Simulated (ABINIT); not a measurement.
Two runs on SiC (F-43m).

```xyz
2
Lattice="0.0000 2.1790 2.1790 2.1790 0.0000 2.1790 2.1790 2.1790 0.0000" Properties=species:S:1:pos:R:3 pbc="T T T"
Si    0.0000    0.0000    0.0000
C     1.0895    1.0895    1.0895
```

The cell and positions come from the Crystallography Open Database and are kept as given unless a step says otherwise.

The first (ABINIT, G0W0 on PBE, norm-conserving files, 6×6×6 mesh, 69 bands, screening to 149.7 eV, Godby-Needs plasmon pole) moved the gap on the mesh from 1.36 eV to 1.99 eV.

Q: What gap does the second give (ABINIT, G0W0 on PBE, norm-conserving files, 6×6×6 mesh, 108 bands, screening to 203.5 eV, Godby-Needs plasmon pole)?

2.08 eV, that is +0.09 eV from the first. More bands and a higher cutoff deepen the correlation part, unequally for the two edges.

In the G0W0 run levels were corrected at 3 k points alone, so a gap called «on the mesh» is the least over those, and an edge elsewhere would be missed.

Measured cost of this study's runs, whether or not they are used above (ABINIT, PBE, SiC, 2 atoms, cutoff 37 Ha), all on 4 MPI ranks of Arm Neoverse V1, shared host:

| run | k-mesh | bands | screening cutoff | frequencies | wall time |
| --- | --- | --- | --- | --- | --- |
| SCF | 8×8×8 | – | – | – | 4.2 s |
| states at fixed density | 6×6×6 | 537 | – | – | 17 s |
| screening | 6×6×6 | 69 | 5.5 Ha | plasmon pole | 24 s |
| G0W0 self-energy | 6×6×6 | 69 | 5.5 Ha | plasmon pole | 5.1 s |
| screening | 6×6×6 | 108 | 7.5 Ha | plasmon pole | 42 s |
| G0W0 self-energy | 6×6×6 | 108 | 7.5 Ha | plasmon pole | 13 s |

Each time is that of one step. Some steps read the files of earlier runs, which need not all be listed here.

[Paths, hosts, dates, memory and timing lines, banners, echoed tables and standing remarks are left out of the program output.]

[Logs are printed without paths, hosts, clocks, repeated set-up lines and the standing remarks that a program may print on its own settings, such as how far it seeks lower states.]

[Runs of the session that timed out or met a known fault of the program may be left out.]

[Hosts, paths, dates, database ids (printed as entryN), source tags and the programs' standing remarks are cut or masked in the printed files.]

[G0W0 gaps are taken among the corrected bands and points alone; a level outside them can change the order at an edge.]

[Where the unnamed code stands beside ABINIT at settings called matched, ABINIT's density can come from a denser mesh and the files from another edition; pairs whose starting gaps differed by over 0.03 eV were left out, so agreement reads better than it is.]
